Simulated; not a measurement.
# Ta_Al in Al2HgS4 (I-4), charge −1

Aim: the structure, spin and electronic states of Ta_Al in Al2HgS4 (I-4) with charge −1. The model is a cell of 56 host atoms with 1 Al taken out and 1 Ta put in.

Method: plane-wave PAW DFT, PBEsol; relaxation and single points of a defect supercell at fixed charge in a uniform background.

## (1) The starting structure

The cell holds 56 atoms: 15 Al, 8 Hg, 32 S and 1 Ta. Cell: a = 12.839 Å, b = 12.839 Å, c = 12.839 Å, α = 129.2°, β = 129.2°, γ = 74.7°. It derives from Al2HgS4 (space group I-4). Nearest the centre at fractional (0.625, 0.375, 0.750): Ta36 at 0.00 Å, S54 at 2.26 Å, S39 at 2.26 Å, S14 at 2.26 Å, S41 at 2.26 Å, Al44 at 3.75 Å, Hg45 at 3.75 Å, Al9 at 3.75 Å. The cell carries charge −1.

As a file:

```xyz
56
Lattice="-5.5083 5.5083 10.2057 5.5083 -5.5083 10.2057 5.5083 5.5083 -10.2057" Properties=species:S:1:pos:R:3 pbc="T T T"
Al    2.7542    0.0000    2.5514
Al    0.0000    0.0000    5.1028
Hg    0.0000    0.0000    0.0000
S     1.2609   -1.2552    3.7011
S     1.4932    4.0094   -1.4017
S     1.4989    1.4932    1.4017
S     1.2552    1.2609    6.5045
Al    5.5083    2.7542   -2.5514
Al    2.7542    2.7542    0.0000
Hg    2.7542    2.7542   -5.1028
S     4.0151    1.4989   -1.4017
S     4.2474    6.7635   -6.5045
S     4.2531    4.2474   -3.7011
S     4.0094    4.0151    1.4017
Al    5.5083   -2.7542    7.6542
Al    2.7542   -2.7542   10.2057
Hg    2.7542   -2.7542    5.1028
S     4.0151   -4.0094    8.8039
S     4.2474    1.2552    3.7011
S     4.2531   -1.2609    6.5045
S     4.0094   -1.4932   11.6074
Al    8.2625    0.0000    2.5514
Al    5.5083    0.0000    5.1028
Hg    5.5083    0.0000    0.0000
S     6.7692   -1.2552    3.7011
S     7.0015    4.0094   -1.4017
S     7.0072    1.4932    1.4017
S     6.7635    1.2609    6.5045
Al    0.0000    2.7542    7.6542
Al   -2.7542    2.7542   10.2057
Hg   -2.7542    2.7542    5.1028
S    -1.4932    1.4989    8.8039
S    -1.2609    6.7635    3.7011
S    -1.2552    4.2474    6.5045
S    -1.4989    4.0151   11.6074
Ta    2.7542    5.5083    2.5514
Al    0.0000    5.5083    5.1028
Hg    0.0000    5.5083    0.0000
S     1.2609    4.2531    3.7011
S     1.4932    9.5177   -1.4017
S     1.4989    7.0015    1.4017
S     1.2552    6.7692    6.5045
Al    2.7542    0.0000   12.7571
Al    0.0000    0.0000   15.3085
Hg    0.0000    0.0000   10.2057
S     1.2609   -1.2552   13.9068
S     1.4932    4.0094    8.8039
S     1.4989    1.4932   11.6074
S     1.2552    1.2609   16.7102
Al    5.5083    2.7542    7.6542
Al    2.7542    2.7542   10.2057
Hg    2.7542    2.7542    5.1028
S     4.0151    1.4989    8.8039
S     4.2474    6.7635    3.7011
S     4.2531    4.2474    6.5045
S     4.0094    4.0151   11.6074
```

Known beforehand: the electronic dielectric constant, (6.12, 6.12, 5.71), and the static one, (10.48, 10.48, 9.47), computed on the host (DFPT, PBEsol).

The cell's shortest repeat is 11.0 Å.

Spin is on, and the cell's moment is fixed at 1 μB.

## (2) Relaxing the atoms, PBEsol

The atoms start from small random displacements, which break the site symmetry. Forces are taken at one point at (¼, ¼, ¼). The cell holds 1 electron more than the neutral one, with a uniform background that keeps it neutral on the whole. The electron count is odd, so at least one spin is unpaired; this run locks the moment at 1 μB.

qm1_M1.relax/input.yaml

```yaml
crystal:
  lattice:
    - [-2.75415189, 2.75415189, 5.10282578]
    - [2.75415189, -2.75415189, 5.10282578]
    - [2.75415189, 2.75415189, -5.10282578]
  atoms:
    - { symbol: Al, position: [0.25, 0.75, 0.5] }
    - { symbol: Al, position: [0.5, 0.5, 0.0] }
    - { symbol: Hg, position: [0.0, 0.0, 0.0] }
    - { symbol: S, position: [0.13477845, 0.59156486, 0.00103587] }
    - { symbol: S, position: [0.59052899, 0.13374258, 0.99896413] }
    - { symbol: S, position: [0.40843514, 0.40947101, 0.54321359] }
    - { symbol: S, position: [0.86625742, 0.86522155, 0.45678641] }
  supercell: [2, 2, 2]
  defects: [{ substitution: { at: 35, symbol: Ta } }]
total_charge: -1
basis:
  ecutwfc: 420
  xc_grid: 2
hamiltonian:
  xc: pbesol
kpoints:
  mp_grid: { grid: [1, 1, 1], shift: [0.25, 0.25, 0.25] }
magnetization:
  spin_polarized: true
  initial_magnetization: 1
  spin_locking: { lock_magnetization: hard }
scf:
  occupations: { method: fixed }
  max_iter: 100
output:
  forces: true
  charged_corrections: { epsilon: [6.12, 6.12, 5.71], static_epsilon: [10.48, 10.48, 9.47] }
relax:
  f_tol: 0.02
  max_steps: 80
  random_displacement: { seed: 4656 }
checkpoint:
  write: "../qm1_M1.relax.run"
  compress: false
  write_wavefunctions: true
  write_every: 100000
```

Launch:

```
$ dft run input.yaml --threads 4 --pin off --max-ram 6594MiB --backend cpu --events-out ev --progress --plain --runs-dir out
```

Numbers of over 12 decimals in the logs are rounded to 6 here.

Output:

```text
[... repeated set-up lines and file paths are left out, and long positions are rounded to six places ...]
Engine: dft, aarch64-unknown-linux-gnu
Pseudopotentials: kind: paw
Pseudopotential: Al, paw, valence charge 3, recommended cutoff 420 eV (normal), Al.paw
Pseudopotential: Hg, paw, valence charge 20, recommended cutoff 420 eV (normal), Hg.paw
Pseudopotential: S, paw, valence charge 6, recommended cutoff 420 eV (normal), S.paw
Pseudopotential: Ta, paw, valence charge 13, recommended cutoff 420 eV (normal), Ta.paw
Functional definition: PBEsol
  exchange = pbesol_x
  correlation = pbesol_c
Crystal: 56 atoms, lattice volume = 1238.615 Å³
Basis set: ecut = 420 eV, 24211 PW (Γ), exchange–correlation on 180×180×180 points (8 copies of the dense FFT grid, shifted against one another)
Bands: 262, of which v1, the nominal top of the filled ones, is band 206 counted from 1 (205 counted from 0)
Symmetry: 1 space group operations
k-points: 1
Non-local potential: Al, projectors of the file, l = 0: 2, l = 1: 2, l = 2: 1
Non-local potential: Hg, projectors of the file, l = 0: 3, l = 1: 2, l = 2: 2, l = 3: 1
Non-local potential: S, projectors of the file, l = 0: 2, l = 1: 2, l = 2: 2
Non-local potential: Ta, projectors of the file, l = 0: 3, l = 1: 2, l = 2: 2, l = 3: 1
PAW form: soft (Blöchl's): semilocal exchange-correlation on the pseudo side does not see the compensation charge
PAW frozen core: Al, regenerated for the run's functional, and the local potential with it (the file was generated under x = pbe(κ = 0.804, μ = 0.219515), c = pbe(β = 0.066725))
PAW frozen core: Hg, regenerated for the run's functional, and the local potential with it (the file was generated under x = pbe(κ = 0.804, μ = 0.219515), c = pbe(β = 0.066725))
PAW frozen core: S, regenerated for the run's functional, and the local potential with it (the file was generated under x = pbe(κ = 0.804, μ = 0.219515), c = pbe(β = 0.066725))
PAW frozen core: Ta, regenerated for the run's functional, and the local potential with it (the file was generated under x = pbe(κ = 0.804, μ = 0.219515), c = pbe(β = 0.066725))
PAW one-centre angular grid: Al, 110 points (default); XC on 64 Gauss nodes
PAW one-centre angular grid: Hg, 590 points (default); XC on 64 Gauss nodes
PAW one-centre angular grid: S, 110 points (default); XC on 64 Gauss nodes
PAW one-centre angular grid: Ta, 590 points (default); XC on 64 Gauss nodes
Initial density: superposition of atomic densities (chi_scale 0.1, normalization cell, long waves kept (reshape's long-wave potential 0.13 eV rms))
Starting moments: Σ|m| = 1 μB on 56 of 56 sites
Initial wavefunctions: pseudopotential atomic-orbital guess
Functional: x = pbesol(κ = 0.804, μ = 0.123457), c = pbesol(β = 0.046)
SCF iter   1: F=—  HF=-155402.391955 eV  |F-HF|=—  |Δ(HF+E_count)|=         —  Δρ=3.42e-2 (↑3.42e-2 ↓3.29e-2)  dr2=1.32e2  dr2_m=1.07e-1  M=1.000 μB ∫|m|=1.013 μB  β_m=0.30  ethr=3.10e-3  ⟨swp⟩=5.0  Hψ=1606  notcnv=0  defer=106
preconditioner: auto → Resta (q_TF=auto, 2.270 Å⁻¹)  ε∞=5.4  [insulator: Δε(μ)=0.337 eV  Ē_g=9.223 eV  n_scr=250 (ndim 8)  ℏωp=19.4 eV  f_vac=0.000  ε∞_Penn≈5.4]
spin=Collinear: Resta preconditioning applied to the charge; magnetization (m = ρ↑ − ρ↓) channel mixes plain (no charge-response kernel on spin).
SCF iter   2: F=—  HF=-155379.887314 eV  |F-HF|=—  |Δ(HF+E_count)|=    2.25e1  Δρ=1.80e-2 (↑1.80e-2 ↓1.74e-2)  dr2=3.40e1  dr2_m=5.76e-2  M=1.000 μB ∫|m|=1.062 μB  β_m=0.44  ethr=3.10e-3  ⟨swp⟩=3.5  Hψ=922  notcnv=0  defer=103
SCF iter   3: F=—  HF=-155370.818256 eV  |F-HF|=—  |Δ(HF+E_count)|=    9.07e0  Δρ=6.55e-3 (↑6.42e-3 ↓6.55e-3)  dr2=2.83e0  dr2_m=1.58e-3  M=1.000 μB ∫|m|=1.054 μB  β_m=0.58  ethr=3.10e-3  ⟨swp⟩=3.0  Hψ=865  notcnv=0  defer=101
SCF iter   4: F=—  HF=-155370.080388 eV  |F-HF|=—  |Δ(HF+E_count)|=   7.38e-1  Δρ=1.94e-3 (↑1.92e-3 ↓1.94e-3)  dr2=1.73e-1  dr2_m=2.60e-4  M=1.000 μB ∫|m|=1.086 μB  β_m=0.69  ethr=6.88e-4  ⟨swp⟩=3.0  Hψ=752  notcnv=0  defer=105
SCF iter   5: F=—  HF=-155370.079660 eV  |F-HF|=—  |Δ(HF+E_count)|=   7.28e-4  Δρ=4.65e-4 (↑4.65e-4 ↓4.58e-4)  dr2=1.41e-2  dr2_m=7.03e-5  M=1.000 μB ∫|m|=1.100 μB  β_m=0.81  ethr=4.20e-5  ⟨swp⟩=3.0  Hψ=638  notcnv=0  defer=109
SCF iter   6: F=—  HF=-155370.084354 eV  |F-HF|=—  |Δ(HF+E_count)|=   4.69e-3  Δρ=2.19e-4 (↑2.19e-4 ↓2.05e-4)  dr2=4.30e-3  dr2_m=1.27e-5  M=1.000 μB ∫|m|=1.105 μB  β_m=0.81  ethr=3.43e-6  ⟨swp⟩=3.0  Hψ=711  notcnv=0  defer=109
SCF iter   7: F=—  HF=-155370.086016 eV  |F-HF|=—  |Δ(HF+E_count)|=   1.66e-3  Δρ=1.38e-4 (↑1.38e-4 ↓9.06e-5)  dr2=1.94e-3  dr2_m=2.06e-5  M=1.000 μB ∫|m|=1.106 μB  β_m=0.78  ethr=1.05e-6  ⟨swp⟩=2.0  Hψ=870  notcnv=0  defer=109
SCF iter   8: F=—  HF=-155370.086096 eV  |F-HF|=—  |Δ(HF+E_count)|=   7.97e-5  Δρ=3.28e-5 (↑3.28e-5 ↓3.13e-5)  dr2=7.88e-5  dr2_m=1.65e-7  M=1.000 μB ∫|m|=1.106 μB  β_m=0.80  ethr=4.71e-7  ⟨swp⟩=2.0  Hψ=542  notcnv=0  defer=109
SCF iter   9: F=-155370.086149 eV  HF=-155370.086144 eV  |F-HF|=5.14e-6  |Δ(HF+E_count)|=   4.78e-5  Δρ=9.83e-6 (↑9.83e-6 ↓9.61e-6)  dr2=7.27e-6  dr2_m=1.62e-8  M=1.000 μB ∫|m|=1.106 μB  ethr=2.43e-9  ⟨swp⟩=3.0  Hψ=1611  notcnv=0
SCF 1 converged in 9 iterations: F = -155370.086149 eV  dr2 = 7.27e-6
  greatest PAW one-centre occupation: 1.000 electrons in one spin orbital (limit 2), on the Hg atom at site 37 (counted from 0), in its partial waves of l = 0
relax step   1: F+E_penalty+E_count = -155370.08614904 eV  Δ(F+E_penalty+E_count) = +0.000e0 eV  max|allowed force component| = 1.608e0 eV/Å  Δτ_max = 0.0000 Å  (9 SCF iters, dr2 threshold 1.00e-5 eV, accepted)
[... the SCF cycles and remarks between the steps are left out from here to the last step ...]
relax step   2: F+E_penalty+E_count = -155371.40649572 eV  Δ(F+E_penalty+E_count) = -1.320e0 eV  max|allowed force component| = 6.280e-1 eV/Å  Δτ_max = 0.1563 Å  (7 SCF iters, dr2 threshold 1.00e-4 eV, accepted)
relax step   3: F+E_penalty+E_count = -155371.52777829 eV  Δ(F+E_penalty+E_count) = -1.213e-1 eV  max|allowed force component| = 6.327e-1 eV/Å  Δτ_max = 0.2000 Å  (8 SCF iters, dr2 threshold 2.46e-5 eV, accepted)
relax step   4: F+E_penalty+E_count = -155371.58792406 eV  Δ(F+E_penalty+E_count) = -6.015e-2 eV  max|allowed force component| = 1.860e-1 eV/Å  Δτ_max = 0.1707 Å  (7 SCF iters, dr2 threshold 6.10e-5 eV, accepted)
relax step   5: F+E_penalty+E_count = -155371.61761628 eV  Δ(F+E_penalty+E_count) = -2.969e-2 eV  max|allowed force component| = 2.949e-2 eV/Å  Δτ_max = 0.0494 Å  (7 SCF iters, dr2 threshold 2.99e-6 eV, accepted)
SCF iter   1: F=—  HF=-155371.618439 eV  |F-HF|=—  |Δ(HF+E_count)|=         —  Δρ=2.28e-4 (↑2.28e-4 ↓2.21e-4)  dr2=2.93e-3  dr2_m=1.77e-5  M=1.000 μB ∫|m|=1.121 μB  β_m=0.30  ethr=6.70e-6  ⟨swp⟩=5.0  Hψ=1033  notcnv=0  defer=109
SCF iter   2: F=—  HF=-155371.617962 eV  |F-HF|=—  |Δ(HF+E_count)|=   4.76e-4  Δρ=1.57e-4 (↑1.57e-4 ↓1.53e-4)  dr2=1.25e-3  dr2_m=8.91e-6  M=1.000 μB ∫|m|=1.121 μB  β_m=0.58  ethr=7.12e-7  ⟨swp⟩=1.0  Hψ=550  notcnv=0  defer=109
SCF iter   3: F=—  HF=-155371.617678 eV  |F-HF|=—  |Δ(HF+E_count)|=   2.85e-4  Δρ=5.14e-5 (↑5.14e-5 ↓3.98e-5)  dr2=2.77e-4  dr2_m=1.88e-6  M=1.000 μB ∫|m|=1.121 μB  β_m=0.53  ethr=3.05e-7  ⟨swp⟩=2.5  Hψ=763  notcnv=0  defer=95
SCF iter   4: F=—  HF=-155371.617651 eV  |F-HF|=—  |Δ(HF+E_count)|=   2.67e-5  Δρ=2.20e-5 (↑2.20e-5 ↓1.98e-5)  dr2=3.28e-5  dr2_m=2.35e-7  M=1.000 μB ∫|m|=1.121 μB  β_m=0.63  ethr=6.75e-8  ⟨swp⟩=2.0  Hψ=680  notcnv=0  defer=91
SCF iter   5: F=—  HF=-155371.618850 eV  |F-HF|=—  |Δ(HF+E_count)|=   1.20e-3  Δρ=6.11e-6 (↑6.11e-6 ↓5.82e-6)  dr2=2.75e-6  dr2_m=1.32e-8  M=1.000 μB ∫|m|=1.121 μB  β_m=0.67  ethr=7.99e-9  ⟨swp⟩=2.0  Hψ=542  notcnv=0  defer=91
SCF iter   6: F=—  HF=-155371.618850 eV  |F-HF|=—  |Δ(HF+E_count)|=   1.47e-7  Δρ=1.76e-6 (↑1.76e-6 ↓1.73e-6)  dr2=3.04e-7  dr2_m=1.25e-9  M=1.000 μB ∫|m|=1.121 μB  β_m=0.82  ethr=6.69e-10  ⟨swp⟩=2.0  Hψ=632  notcnv=0  defer=91
SCF iter   7: F=-155371.618850 eV  HF=-155371.618850 eV  |F-HF|=8.53e-9  |Δ(HF+E_count)|=   3.47e-8  Δρ=6.99e-7 (↑6.99e-7 ↓6.60e-7)  dr2=4.24e-8  dr2_m=2.00e-10  M=1.000 μB ∫|m|=1.121 μB  ethr=2.43e-11  ⟨swp⟩=4.0  Hψ=1447  notcnv=0
SCF 6 converged in 7 iterations: F = -155371.618850 eV  dr2 = 4.24e-8
relax step   6: F+E_penalty+E_count = -155371.61885006 eV  Δ(F+E_penalty+E_count) = -1.234e-3 eV  max|allowed force component| = 1.098e-2 eV/Å  Δτ_max = 0.0085 Å  (7 SCF iters, accepted)
NSCF: frozen V_eff on 1 k-points
the band table was solved once a step of the walk had ended and its energy, with any forces and stress, was formed, with the checks that follow a solve (2366 applications of the Hamiltonian). They found nothing against the state; [...]
SCF converged after 7 iterations
Stability checked in part: among states of this total moment the steps that led to this state did not find it unstable. No probe was made; neither looks for a lower state of another moment (fixed_total_moment; see scf.lower_state_search)
Magnetization: 1.0000 μB (206.0000 up, 205.0000 down)
Absolute magnetization: 1.1216 μB (∫|ρ↑−ρ↓|, with the PAW one-centre terms)
Spin contamination: 0.0074 ħ² per cell (⟨S²⟩ above its minimum at these occupations)
Per-site moments (μB) at R_I (Å): [(-9.254245272861714e-5, 0.931059), (0.000778151, 0.928932), (0.000993613, 1.043405), [... 53 left out ...]
Free energy (F): -155371.618850 eV
Harris-Foulkes:  -155371.618850 eV  (|F-HF|=8.53e-9)
Internal energy: -155371.618850 eV  (E = F + TS)
E sigma→0 (E₀):  -155371.618850 eV
Fermi energy:    7.772927 (↑ 7.772927, ↓ 7.666802) eV
--- Per-component energies (eV) ---
  E_band       = -4607.429825
  E_kinetic    = 8988.431745
  E_local      = -37783.957198  (includes V_loc(G=0)·N_el)
  E_nonlocal   = 1703.297845
  E_hartree    = 15949.158488
  E_xc         = -5644.489180
  E_vxc        = -5542.279824  (∫ρ·V_xc dr)
  E_paw        = -112192.690767  (= ΣΔE_a)
  E_vpaw       = -3871.247266  (= ΣTr[D̂ρ^β])
  E_aug_tail   = 0.007381  (compensation charges beyond the density's cutoff)
  E_ewald      = -26396.489486
  E_core_change = 5.112320  (= ΣΔE_core)
  E_smearing   = -0.000000  (= −TS)
  E_closure    = 0.000000  (closes the sum)
  E_deformation_potential = -12.263446  (in the stress; not in F)
  Σ components = -155371.618850   (vs F -155371.618850, Δ=0.00e0)
--- Forces (eV/Å), atoms counted from 1 ---
  atom   1  Al    -0.00300120     0.00042259    -0.00272120
  atom   2  Al     0.00161566    -0.00507290    -0.00438402
  [... 6 atoms left out ...]
  atom   9  Al     0.00499008    -0.00540508    -0.00098489
  [... 4 atoms left out ...]
  atom  14  S      0.00831654     0.00427917    -0.00554945
  [... 15 atoms left out ...]
  atom  30  Al     0.00084872     0.00627830    -0.00177670
  [... 5 atoms left out ...]
  atom  36  Ta    -0.00226272     0.00490814    -0.00307014
  [... 1 atom left out ...]
  atom  38  Hg     0.00497857     0.00052983    -0.00021599
  atom  39  S     -0.00372938    -0.00586152    -0.00187491
  [... 1 atom left out ...]
  atom  41  S      0.00654392    -0.01033919     0.00464558
  [... 2 atoms left out ...]
  atom  44  Al     0.00946677     0.00976633    -0.00437585
  atom  45  Hg    -0.00784230    -0.00464417     0.00283947
  [... 8 atoms left out ...]
  atom  54  S     -0.00278880    -0.00334838     0.00072306
  [... 2 atoms left out ...]
  max |Σ_I F_I| component: 2.43e-5 eV/Å
--- Charged-cell corrections in eV (Makov–Payne, q = -1.000 e, ε = [10.480, 10.480, 9.470]) ---
  F (periodic)     = -155371.618850  (uncorrected; the corrections below are reported, never added to it)
  E_corr1          = +0.189999  (monopole, q²α_M/2ε̄L, of the cell on which ε is isotropic)
  F Makov-Payne    = -155371.428851  (F + E_corr1; no measured alignment; for a localised charge, not one spread in a band: unchecked)
  no potential alignment in this run, which stands beside a crystal: run the host's input off dft write-host-input, and read the two finished runs by dft place-levels (neither reads a slab, a wire or a sheet, whose cell leaves a vacuum)
--- Band table (eV) ---
  k-point 0 ↑: bands = ["-108.4497", "-108.4485", "-108.4479", "-108.4456", [... 254 left out ...] "11.7457", "11.7469", "11.8260", "11.9544"]
  k-point 0 ↓: bands = ["-108.4495", "-108.4483", "-108.4477", "-108.4454", [... 254 left out ...] "11.7534", "11.7547", "11.8364", "11.9689"]
--- Relaxed structure (6 steps of the walk, 6 accepted, 0 SCFs on fresh bases) ---
  F+E_penalty+E_count = -155371.61885006 eV   max|allowed force component| = 1.098e-2 eV/Å
  atoms:
    - { symbol: Al, position: [0.127160, 0.377072, 0.250705] }
    - { symbol: Al, position: [0.249954, 0.249138, -0.002214] }
    [... 6 atoms left out ...]
    - { symbol: Al, position: [0.245274, 0.250279, 0.497700] }
    [... 4 atoms left out ...]
    - { symbol: S, position: [0.428642, 0.432412, 0.727154] }
    [... 15 atoms left out ...]
    - { symbol: Al, position: [0.753453, 0.247022, 0.003366] }
    [... 5 atoms left out ...]
    - { symbol: Ta, position: [0.626755, 0.375309, 0.752523] }
    [... 1 atom left out ...]
    - { symbol: Hg, position: [0.502735, -0.005797, 0.503894] }
    - { symbol: S, position: [0.568499, 0.294011, 0.497288] }
    [... 1 atom left out ...]
    - { symbol: S, position: [0.707988, 0.200573, 0.774772] }
    [... 2 atoms left out ...]
    - { symbol: Al, position: [0.753087, 0.755491, 0.006281] }
    - { symbol: Hg, position: [0.490935, 0.498624, -0.002569] }
    [... 8 atoms left out ...]
    - { symbol: S, position: [0.800064, 0.573420, 1.007847] }
    [... 2 atoms left out ...]
```

The job ended after 3.3 min (4 threads of Arm Neoverse V1, shared host; peak memory 3.7 GiB).

The steps of the relaxation:

```tsv
step	energy less that of the first step (eV)	largest force component (eV/Å)
1	0.0000	1.6085
2	-1.3203	0.6280
3	-1.4416	0.6327
4	-1.5018	0.1860
5	-1.5315	0.0295
6	-1.5327	0.0110
```

The atoms that moved most (Å, from the sites as typed, ahead of the random displacement, the mean shift of all atoms taken out):

```tsv
atom	dx	dy	dz	length
S7	-0.066	-0.070	0.084	0.128
S26	0.064	-0.067	-0.075	0.119
S53	-0.059	0.066	-0.074	0.115
S20	0.064	0.059	0.070	0.112
Hg52	-0.074	-0.034	0.065	0.104
Hg45	0.026	-0.062	-0.078	0.104
Hg38	-0.027	0.063	-0.069	0.097
Hg17	0.057	0.016	0.077	0.097
```

The largest force component ends at 0.0110 eV/Å, within the tolerance of 0.02 eV/Å. The energy fell by 1.53 eV, counted from the randomly displaced start.

Neighbours of Ta36 at the end:

```tsv
atom	distance (Å)
S39	2.319
S14	2.320
S54	2.323
S41	2.324
Al30	3.795
Al44	3.804
Al37	3.806
Hg17	3.809
Al9	3.812
Hg38	3.823
Hg45	3.823
Hg52	3.838
```

(Continued in part 2 of 2.)

[Logs are printed without paths, hosts, clocks, repeated set-up lines and the standing remarks that a program may print on its own settings, such as how far it seeks lower states.]

[Hosts, paths, dates, database ids (printed as entryN), source tags and the programs' standing remarks are cut or masked in the printed files.]

[A defect's name tells the site on which it was built; relaxed atoms can leave that site.]

[For some hosts the program warned that the k-mesh of the response run may be too coarse for force constants and the static dielectric constant; such warnings are not shown here.]
